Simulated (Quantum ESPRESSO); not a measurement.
# Bands by layer and vacuum level of monolayer SnO, strain -1 %, part 4 of 5

Aim: the bands that angle-resolved photoemission would see on monolayer SnO, strain -1 %, and the vacuum level. Spin–orbit coupling is left out of the bands unless a step names it.

Quantum ESPRESSO 7.5; DFT, PBEsol, plane waves, ultrasoft GBRV pseudopotentials, scalar-relativistic.

So far, gap on the k-mesh (eV): step 2 (relaxation) 2.56; step 3 (self-consistent run) 2.58.

## (5) Projected DOS and spectra (continued)

The intensity has structure finer than the step of the table below, so its rows give means over 1 eV, whole bins alone (the curve runs from -21.0 to 1.38 eV). Peaks (eV: height): O K -7.1: 50.6, -2.4: 99.6, -0.6: 85.7; O K, E along x -7.1: 49.2, -4.8: 83.9, -2.3: 116, -0.7: 92.0; O K, E along y -7.1: 49.6, -4.8: 83.0, -2.3: 105, -0.7: 113; O K, E along z -7.1: 52.8, -4.1: 132, -0.2: 127.

Shapes are the site's partial DOS without matrix elements, which overweights lines from ligand s bands. The intensity by emission energy less the core level's binding energy, zero at the valence-band maximum; means over each step; values in % of the unpolarised maximum:

```
emission energy less the core level's binding energy (eV)    O K  O K, E along x  O K, E along y  O K, E along z
                                                      -20   1.39            1.49            1.47            1.21
                                                      -19  0.640           0.728           0.736           0.456
                                                      -18  0.658           0.832           0.872           0.270
                                                      -17  0.657           0.826           0.894           0.250
                                                      -16  0.423           0.493           0.518           0.259
                                                      -15  0.348           0.375           0.375           0.292
                                                      -14  0.388           0.410           0.403           0.352
                                                      -13  0.480           0.505           0.492           0.443
                                                      -12  0.637           0.675           0.651           0.586
                                                      -11  0.921           0.990           0.946           0.828
                                                      -10   1.54            1.71            1.60            1.30
                                                       -9   3.94            4.88            4.31            2.62
                                                       -8   19.4            24.3            21.3            12.5
                                                       -7   43.2            44.0            44.1            41.6
                                                       -6   30.6            34.3            34.6            22.9
                                                       -5   75.4            72.2            72.9            81.0
                                                       -4   86.5            66.6            65.0             128
                                                       -3   86.5            81.8            76.4             101
                                                       -2   76.2            96.0            89.5            43.2
                                                       -1   69.6            81.5            97.6            29.7
                                                        0   42.7            27.0            31.5            69.7
```

Window up to 6.3 eV. Shell moments, by row:

```
element  shell  occupied states an atom  centre of occupied part (eV)  rms width of occupied part (eV)  centre up to the window's top (eV)  rms width up to the window's top (eV)
     Sn     4d                    9.996                        -20.13                           0.9647                              -20.13                                  1.049
     Sn     5s                    1.686                        -4.927                            4.221                              -3.829                                  5.008
     Sn     5p                     1.55                        -4.899                            5.841                               1.211                                  5.747
      O     2s                    1.786                        -16.75                            3.615                              -14.96                                  6.754
      O     2p                    4.915                        -3.651                             2.53                              -2.732                                  3.551
```

Recipe: projected DOS times atomic cross section and asymmetry factor (unpolarised light, 54.7° from the beam), occupied states only, a Lorentzian width of 0.2 eV growing by 0.05 eV per eV of binding energy, and a resolution of 0.3 eV. Each atom is damped by exp[−depth/(λ cos θ)], θ = 0° from the normal, λ from the universal curve. Curves are cut 10 eV under the photon energy, above any shell that the free atom's threshold puts out of reach, or at the lower edge of the window: 11.2 eV at 21.2 eV, 21 eV at 60 eV, 21 eV at 1486.7 eV and 21 eV at 8047.8 eV. Matrix elements of the solid and inelastic losses aren't modelled, nor non-dipole terms, which matter above 3 keV.

How the area divides among the shells (%):

```
shell  21.2 eV  60 eV  1486.7 eV  8047.8 eV
Sn 4d      0.0   86.2       89.3       67.4
Sn 5s      0.1    0.2        3.2       20.1
Sn 5p      6.0    0.1        1.8        6.1
 O 2s      0.0    1.8        4.8        6.1
 O 2p     93.9   11.7        1.0        0.2
```

Cross sections used, in Mb an electron:

```
shell  21.2 eV  60 eV  1486.7 eV  8047.8 eV
Sn 4d        -    4.0     0.0037     1.7e-5
Sn 5s   0.0091  0.050     6.1e-4     2.4e-5
Sn 5p     0.64  0.028     3.7e-4     7.9e-6
 O 2s        -   0.41     9.4e-4     7.3e-6
 O 2p      2.7   0.89     6.3e-5     9.4e-8
```

## (6) Bands by layer

The bands are solved at chosen points on the fixed potential, and their plane-wave coefficients give each state's share by layer.

bands.in reads:

```
&control
  calculation = 'bands'
  prefix = 'pes'
  outdir = './tmp'
  pseudo_dir = './pp'
  verbosity = 'high'
/
&system
  ibrav = 0
  nat = 4
  ntyp = 2
  ecutwfc = 40.0
  ecutrho = 200.0
  occupations = 'smearing'
  nbnd = 28
  smearing = 'fd'
  degauss = 0.00147
/
&electrons
  conv_thr = 2.4e-08
  mixing_beta = 0.3
  electron_maxstep = 120
  mixing_mode = 'local-TF'
  diago_full_acc = .true.
/
ATOMIC_SPECIES
Sn 118.7100 sn_pbesol_v1.4.uspp.F.UPF
O 15.9990 o_pbesol_v1.2.uspp.F.UPF
CELL_PARAMETERS angstrom
 3.760644930 -0.000000000 0.000000000
 0.502892240 3.726866820 0.000000000
 0.000000000 0.000000000 17.735521130
ATOMIC_POSITIONS crystal
Sn 0.014693300 0.014693150 0.567831130
O 1.014998730 0.514535910 0.500919250
O 0.514535830 1.014998670 0.500919250
Sn 0.514772140 0.514772270 0.434092300
K_POINTS crystal
46
 0.50000000 0.00000000 0.00000000 1
 0.45833333 0.00000000 0.00000000 1
 0.41666667 0.00000000 0.00000000 1
 0.37500000 0.00000000 0.00000000 1
 0.33333333 0.00000000 0.00000000 1
 0.29166667 0.00000000 0.00000000 1
 ! [... 38 more points ...]
 0.05555556 -0.05555556 0.00000000 1
 0.02777778 -0.02777778 0.00000000 1
```

The run is started by

```sh
OMP_NUM_THREADS=1 mpirun -n 4 pw.x -nk 4 -in bands.in > bands.out
```

What it wrote:

```text
[banner, memory and clock lines left out]
Program PWSCF v.7.5 starts

          URL

     Atomic positions and unit cell read from directory:
     ./tmp/pes.save/

     G-vector sticks info

     bravais-lattice index     =            0
     lattice parameter (alat)  =       7.1066  a.u.
     unit-cell volume          =    1677.4391 (a.u.)^3
     number of atoms/cell      =            4
     number of atomic types    =            2
     number of electrons       =        40.00
     number of Kohn-Sham states=           28
     kinetic-energy cutoff     =      40.0000  Ry
     charge density cutoff     =     200.0000  Ry
     Exchange-correlation= SLA  PW   PSX  PSC
                           (   1   4  10   8   0   0   0)

     celldm(1)=   7.106589  celldm(2)=   0.000000  celldm(3)=   0.000000
     celldm(4)=   0.000000  celldm(5)=   0.000000  celldm(6)=   0.000000

     crystal axes: (cart. coord. in units of alat)
               a(1) = (   1.000000  -0.000000   0.000000 )
               a(2) = (   0.133725   0.991018   0.000000 )
               a(3) = (   0.000000   0.000000   4.716085 )

     reciprocal axes: (cart. coord. in units 2 pi/alat)
               b(1) = (  1.000000 -0.134937  0.000000 )
               b(2) = (  0.000000  1.009063 -0.000000 )
               b(3) = ( -0.000000  0.000000  0.212040 )

     PseudoPot. # 1 for Sn read from file:
     ./pp/sn_pbesol_v1.4.uspp.F.UPF
     Pseudo is Ultrasoft + core correction, Zval = 14.0
     Generated by new atomic code, or converted to UPF format
     Using radial grid of  891 points,  6 beta functions with:
                l(1) =   0
                l(2) =   0
                l(3) =   1
                l(4) =   1
                l(5) =   2
                l(6) =   2
     Q(r) pseudized with  8 coefficients,  rinner =    1.350   1.350   1.350
                                                       1.350   1.350

     PseudoPot. # 2 for O  read from file:
     ./pp/o_pbesol_v1.2.uspp.F.UPF
     Pseudo is Ultrasoft + core correction, Zval =  6.0
     Generated by new atomic code, or converted to UPF format
     Using radial grid of  737 points,  5 beta functions with:
                l(1) =   0
                l(2) =   0
                l(3) =   1
                l(4) =   1
                l(5) =   2
     Q(r) pseudized with  8 coefficients,  rinner =    0.900   0.900   0.900
                                                       0.900   0.900

     atomic species   valence    mass     pseudopotential
     Sn               14.00   118.71000     Sn( 1.00)
     O                 6.00    15.99900     O ( 1.00)

     No symmetry found

                                    s                        frac. trans.

      isym =  1     identity

 cryst.   s( 1) = (     1          0          0      )
                  (     0          1          0      )
                  (     0          0          1      )

 cart.    s( 1) = (  1.0000000 -0.0000000  0.0000000 )
                  (  0.0000000  1.0000000  0.0000000 )
                  (  0.0000000  0.0000000  1.0000000 )

   Cartesian axes

     site n.     atom                  positions (alat units)
         1        Sn     tau(   1) = (   0.0166581   0.0145612   2.6779399  )
         2        O      tau(   2) = (   1.0838050   0.5099143   2.3623778  )
         3        O      tau(   3) = (   0.6502665   1.0058820   2.3623778  )
         4        Sn     tau(   4) = (   0.5836101   0.5101486   2.0472162  )

   Crystallographic axes

     site n.     atom                  positions (cryst. coord.)
         1        Sn     tau(   1) = (  0.0146933  0.0146931  0.5678311  )
         2        O      tau(   2) = (  1.0149987  0.5145359  0.5009193  )
         3        O      tau(   3) = (  0.5145358  1.0149987  0.5009193  )
         4        Sn     tau(   4) = (  0.5147721  0.5147723  0.4340923  )

     number of k points=    46  Fermi-Dirac smearing, width (Ry)=  0.0015
                       cart. coord. in units 2pi/alat
        k(    1) = (   0.5000000  -0.0674685   0.0000000), wk =   0.0434783
        k(    2) = (   0.4583333  -0.0618461   0.0000000), wk =   0.0434783
        k(    3) = (   0.4166667  -0.0562238   0.0000000), wk =   0.0434783
        k(    4) = (   0.3750000  -0.0506014   0.0000000), wk =   0.0434783
        k(    5) = (   0.3333333  -0.0449790   0.0000000), wk =   0.0434783
        k(    6) = (   0.2916667  -0.0393566   0.0000000), wk =   0.0434783
        k(    7) = (   0.2500000  -0.0337343   0.0000000), wk =   0.0434783
        k(    8) = (   0.2083333  -0.0281119   0.0000000), wk =   0.0434783
        k(    9) = (   0.1666667  -0.0224895   0.0000000), wk =   0.0434783
        k(   10) = (   0.1250000  -0.0168671   0.0000000), wk =   0.0434783
        k(   11) = (   0.0833333  -0.0112447   0.0000000), wk =   0.0434783
        k(   12) = (   0.0416667  -0.0056224   0.0000000), wk =   0.0434783
        k(   13) = (   0.0000000   0.0000000   0.0000000), wk =   0.0434783
        k(   14) = (   0.0312500   0.0273165   0.0000000), wk =   0.0434783
        k(   15) = (   0.0625000   0.0546329   0.0000000), wk =   0.0434783
        k(   16) = (   0.0937500   0.0819494   0.0000000), wk =   0.0434783
[...]
cryst. coord.
[...]
k(   39) = (   0.2222222  -0.2222222   0.0000000), wk =   0.0434783
        k(   40) = (   0.1944444  -0.1944444   0.0000000), wk =   0.0434783
        k(   41) = (   0.1666667  -0.1666667   0.0000000), wk =   0.0434783
        k(   42) = (   0.1388889  -0.1388889   0.0000000), wk =   0.0434783
        k(   43) = (   0.1111111  -0.1111111   0.0000000), wk =   0.0434783
        k(   44) = (   0.0833333  -0.0833333   0.0000000), wk =   0.0434783
        k(   45) = (   0.0555556  -0.0555556   0.0000000), wk =   0.0434783
        k(   46) = (   0.0277778  -0.0277778   0.0000000), wk =   0.0434783

     Dense  grid:    79979 G-vectors     FFT dimensions: (  32,  32, 160)

     Smooth grid:    57349 G-vectors     FFT dimensions: (  30,  30, 135)

     Dynamical RAM for                 wfc:       3.06 MB

     Dynamical RAM for     wfc (w. buffer):       3.06 MB

     Dynamical RAM for           str. fact:       2.44 MB

     Dynamical RAM for           local pot:       0.00 MB

     Dynamical RAM for          nlocal pot:       6.78 MB

     Dynamical RAM for                qrad:       2.27 MB

     Dynamical RAM for          rho,v,vnew:       7.41 MB

     Dynamical RAM for           G-vectors:       5.01 MB

     Dynamical RAM for          h,s,v(r/c):       0.14 MB

     Dynamical RAM for          <psi|beta>:       0.03 MB

     Dynamical RAM for                 psi:       6.12 MB

     Dynamical RAM for                hpsi:       6.12 MB

     Dynamical RAM for                spsi:       6.12 MB

     Dynamical RAM for      wfcinit/wfcrot:       6.14 MB

     Dynamical RAM for           addusdens:      58.27 MB

     The potential is recalculated from file :
     ./tmp/pes.save/charge-density

     negative rho (up, down):  2.191E-04 0.000E+00
     Starting wfcs are   26 randomized atomic wfcs +    2 random wfcs

     Band Structure Calculation
     Davidson diagonalization with overlap

     Computing kpt #:     1  of    12 on this pool

     Computing kpt #:     2  of    12 on this pool

     Computing kpt #:     3  of    12 on this pool

     Computing kpt #:     4  of    12 on this pool

     Computing kpt #:     5  of    12 on this pool

     Computing kpt #:     6  of    12 on this pool

     Computing kpt #:     7  of    12 on this pool

     Computing kpt #:     8  of    12 on this pool

     Computing kpt #:     9  of    12 on this pool

     Computing kpt #:    10  of    12 on this pool

     Computing kpt #:    11  of    12 on this pool

     Computing kpt #:    12  of    12 on this pool

     ethr =  6.00E-11,  avg # of iterations = 50.6

     End of band structure calculation

          k = 0.5000-0.0675 0.0000 (  7160 PWs)   bands (ev):

   -21.9679 -21.9668 -21.6426 -21.6420 -21.6138 -21.6109 -21.5483 -21.5467
   -21.5089 -21.5040 -18.7606 -18.7548  -7.6972  -7.6895  -5.4510  -5.4481
    -4.7372  -4.7289  -2.0520  -2.0441   1.5746   1.5845   4.4575   4.4659
     5.6965   5.7057   6.2418   6.2457

          k = 0.4583-0.0618 0.0000 (  7152 PWs)   bands (ev):

   -21.9862 -21.9447 -21.6454 -21.6389 -21.6140 -21.6111 -21.5499 -21.5453
   -21.5101 -21.5042 -18.9464 -18.5725  -7.8852  -7.4784  -5.6442  -5.2399
    -4.9649  -4.5017  -2.2350  -1.8792   1.5788   1.6512   4.3166   4.4861
     5.5992   5.7392   5.9167   6.2322

          k = 0.4167-0.0562 0.0000 (  7162 PWs)   bands (ev):

   -22.0015 -21.9178 -21.6484 -21.6352 -21.6146 -21.6118 -21.5524 -21.5436
   -21.5133 -21.5049 -19.1355 -18.3939  -8.0528  -7.2429  -5.8187  -5.1904
    -5.0209  -4.2803  -2.4218  -1.7418   1.6429   1.7967   4.0795   4.3948
     5.4608   5.5751   5.6571   6.1422

          k = 0.3750-0.0506 0.0000 (  7167 PWs)   bands (ev):

   -22.0140 -21.8867 -21.6514 -21.6312 -21.6158 -21.6128 -21.5554 -21.5421
   -21.5177 -21.5064 -19.3220 -18.2249  -8.1964  -6.9907  -5.9693  -5.4047
    -4.7989  -4.0828  -2.5865  -1.6426   1.7647   2.0117   3.7865   4.2269
     5.2294   5.3237   5.4551   6.1295

          k = 0.3333-0.0450 0.0000 (  7159 PWs)   bands (ev):

   -22.0241 -21.8514 -21.6545 -21.6269 -21.6185 -21.6130 -21.5587 -21.5408
   -21.5226 -21.5085 -19.5030 -18.0683  -8.3172  -6.7269  -6.0931  -5.6033
    -4.5805  -3.9306  -2.7017  -1.5813   1.9394   2.2736   3.4650   4.0346
     4.9255   5.1597   5.1993   6.1408

          k = 0.2917-0.0394 0.0000 (  7159 PWs)   bands (ev):

   -22.0322 -21.8126 -21.6576 -21.6243 -21.6207 -21.6121 -21.5624 -21.5395
[...]
4.6445   4.9330   5.0021   6.0166

          k = 0.2500-0.0337 0.0000 (  7168 PWs)   bands (ev):

[...]
4.3942   4.6817   4.8555   5.7684

          k = 0.2083-0.0281 0.0000 (  7160 PWs)   bands (ev):

[...]
4.2066   4.4605   4.7271   5.5482

          k = 0.1667-0.0225 0.0000 (  7154 PWs)   bands (ev):

[...]
4.2772   4.6245   4.6347   5.3608

          k = 0.1250-0.0169 0.0000 (  7148 PWs)   bands (ev):

[...]
4.1347   4.5600   5.1062   5.2090

          k = 0.0833-0.0112 0.0000 (  7150 PWs)   bands (ev):

[...]
4.0334   4.5475   5.0929   5.5334

          k = 0.0417-0.0056 0.0000 (  7152 PWs)   bands (ev):

[...]
3.9729   4.5899   5.0127   5.8015

          k = 0.0000 0.0000 0.0000 (  7165 PWs)   bands (ev):

[...]
3.9528   4.6250   4.9802   5.8765

          k = 0.0312 0.0273 0.0000 (  7157 PWs)   bands (ev):

[...]
3.9721   4.5383   5.0152   5.7986

          k = 0.0625 0.0546 0.0000 (  7145 PWs)   bands (ev):

[...]
4.0302   4.3266   5.0975   5.5881

          k = 0.0938 0.0819 0.0000 (  7141 PWs)   bands (ev):

[...]
4.0665   4.1280   5.2150   5.2923

          k = 0.1250 0.1093 0.0000 (  7131 PWs)   bands (ev):

[...]
k = 0.1562 0.1366 0.0000 (  7141 PWs)   bands (ev):

[...]
k = 0.1875 0.1639 0.0000 (  7169 PWs)   bands (ev):

[...]
k = 0.2188 0.1912 0.0000 (  7163 PWs)   bands (ev):

[...]
k = 0.2500 0.2185 0.0000 (  7173 PWs)   bands (ev):

[...]
k = 0.2812 0.2458 0.0000 (  7167 PWs)   bands (ev):

[...]
k = 0.3125 0.2732 0.0000 (  7163 PWs)   bands (ev):

[...]
k = 0.3438 0.3005 0.0000 (  7191 PWs)   bands (ev):

[...]
k = 0.3750 0.3278 0.0000 (  7189 PWs)   bands (ev):

[...]
k = 0.4062 0.3551 0.0000 (  7212 PWs)   bands (ev):

[...]
k = 0.4375 0.3824 0.0000 (  7194 PWs)   bands (ev):

[...]
k = 0.4688 0.4097 0.0000 (  7200 PWs)   bands (ev):

[...]
k = 0.5000 0.4371 0.0000 (  7200 PWs)   bands (ev):

[...]
k = 0.4722-0.5402 0.0000 (  7204 PWs)   bands (ev):

[...]
k = 0.4444-0.5084 0.0000 (  7208 PWs)   bands (ev):

[...]
k = 0.4167-0.4767 0.0000 (  7202 PWs)   bands (ev):

[...]
k = 0.3889-0.4449 0.0000 (  7176 PWs)   bands (ev):

[...]
k = 0.2222-0.2542 0.0000 (  7141 PWs)   bands (ev):

[...]
4.2563   4.7694   4.9141   5.3411

          k = 0.1944-0.2224 0.0000 (  7149 PWs)   bands (ev):

[...]
4.3492   4.6296   4.7172   5.0547

          k = 0.1667-0.1907 0.0000 (  7149 PWs)   bands (ev):

[...]
4.4295   4.4572   4.6554   4.9162

          k = 0.1389-0.1589 0.0000 (  7163 PWs)   bands (ev):

[...]
4.4665   4.4981   4.8665   5.0296

          k = 0.1111-0.1271 0.0000 (  7159 PWs)   bands (ev):

[...]
4.2836   4.5500   5.2321   5.2851

          k = 0.0833-0.0953 0.0000 (  7141 PWs)   bands (ev):

[...]
-21.5319 -21.5264 -20.2296 -17.5469  -8.6722  -6.3610  -6.2360  -5.3346
    -4.1063  -3.6563  -2.5065  -1.5723   1.8517   2.1707   3.2374   3.8616
     4.1386   4.5863   5.2066   5.4585

          k = 0.0556-0.0636 0.0000 (  7153 PWs)   bands (ev):

   -22.0575 -21.6687 -21.6682 -21.6172 -21.5972 -21.5875 -21.5671 -21.5424
   -21.5329 -21.5275 -20.3103 -17.4940  -8.6895  -6.3838  -6.2695  -5.3087
    -4.0632  -3.6321  -2.3198  -1.5981   1.6832   1.9904   3.5465   3.7779
     4.0351   4.6092   5.0905   5.6683

          k = 0.0278-0.0318 0.0000 (  7169 PWs)   bands (ev):

   -22.0579 -21.6704 -21.6697 -21.6164 -21.5984 -21.5865 -21.5465 -21.5428
   -21.5335 -21.5288 -20.3612 -17.4611  -8.7023  -6.4740  -6.2072  -5.2986
    -4.0451  -3.6077  -2.1894  -1.6144   1.5721   1.8732   3.6635   3.8430
     3.9733   4.6213   5.0106   5.8203

     XML data file, pseudopotentials, collected wavefunctions

                                        0.00s GPU  (     763 calls)
```

Run time: 36 s. Hardware: 4 MPI ranks of Arm Neoverse V2, shared host.

(Continued in part 5 of 5.)

[Logs are printed without paths, hosts, clocks, repeated set-up lines and the standing remarks that a program may print on its own settings, such as how far it seeks lower states.]

[Hosts, paths, dates, database ids (printed as entryN), source tags and the programs' standing remarks are cut or masked in the printed files.]

[Maps of the electrostatic potential energy from the unnamed code leave out the sawtooth potential of an applied field or a dipole correction, so their vacuum need not be flat; work functions include it.]
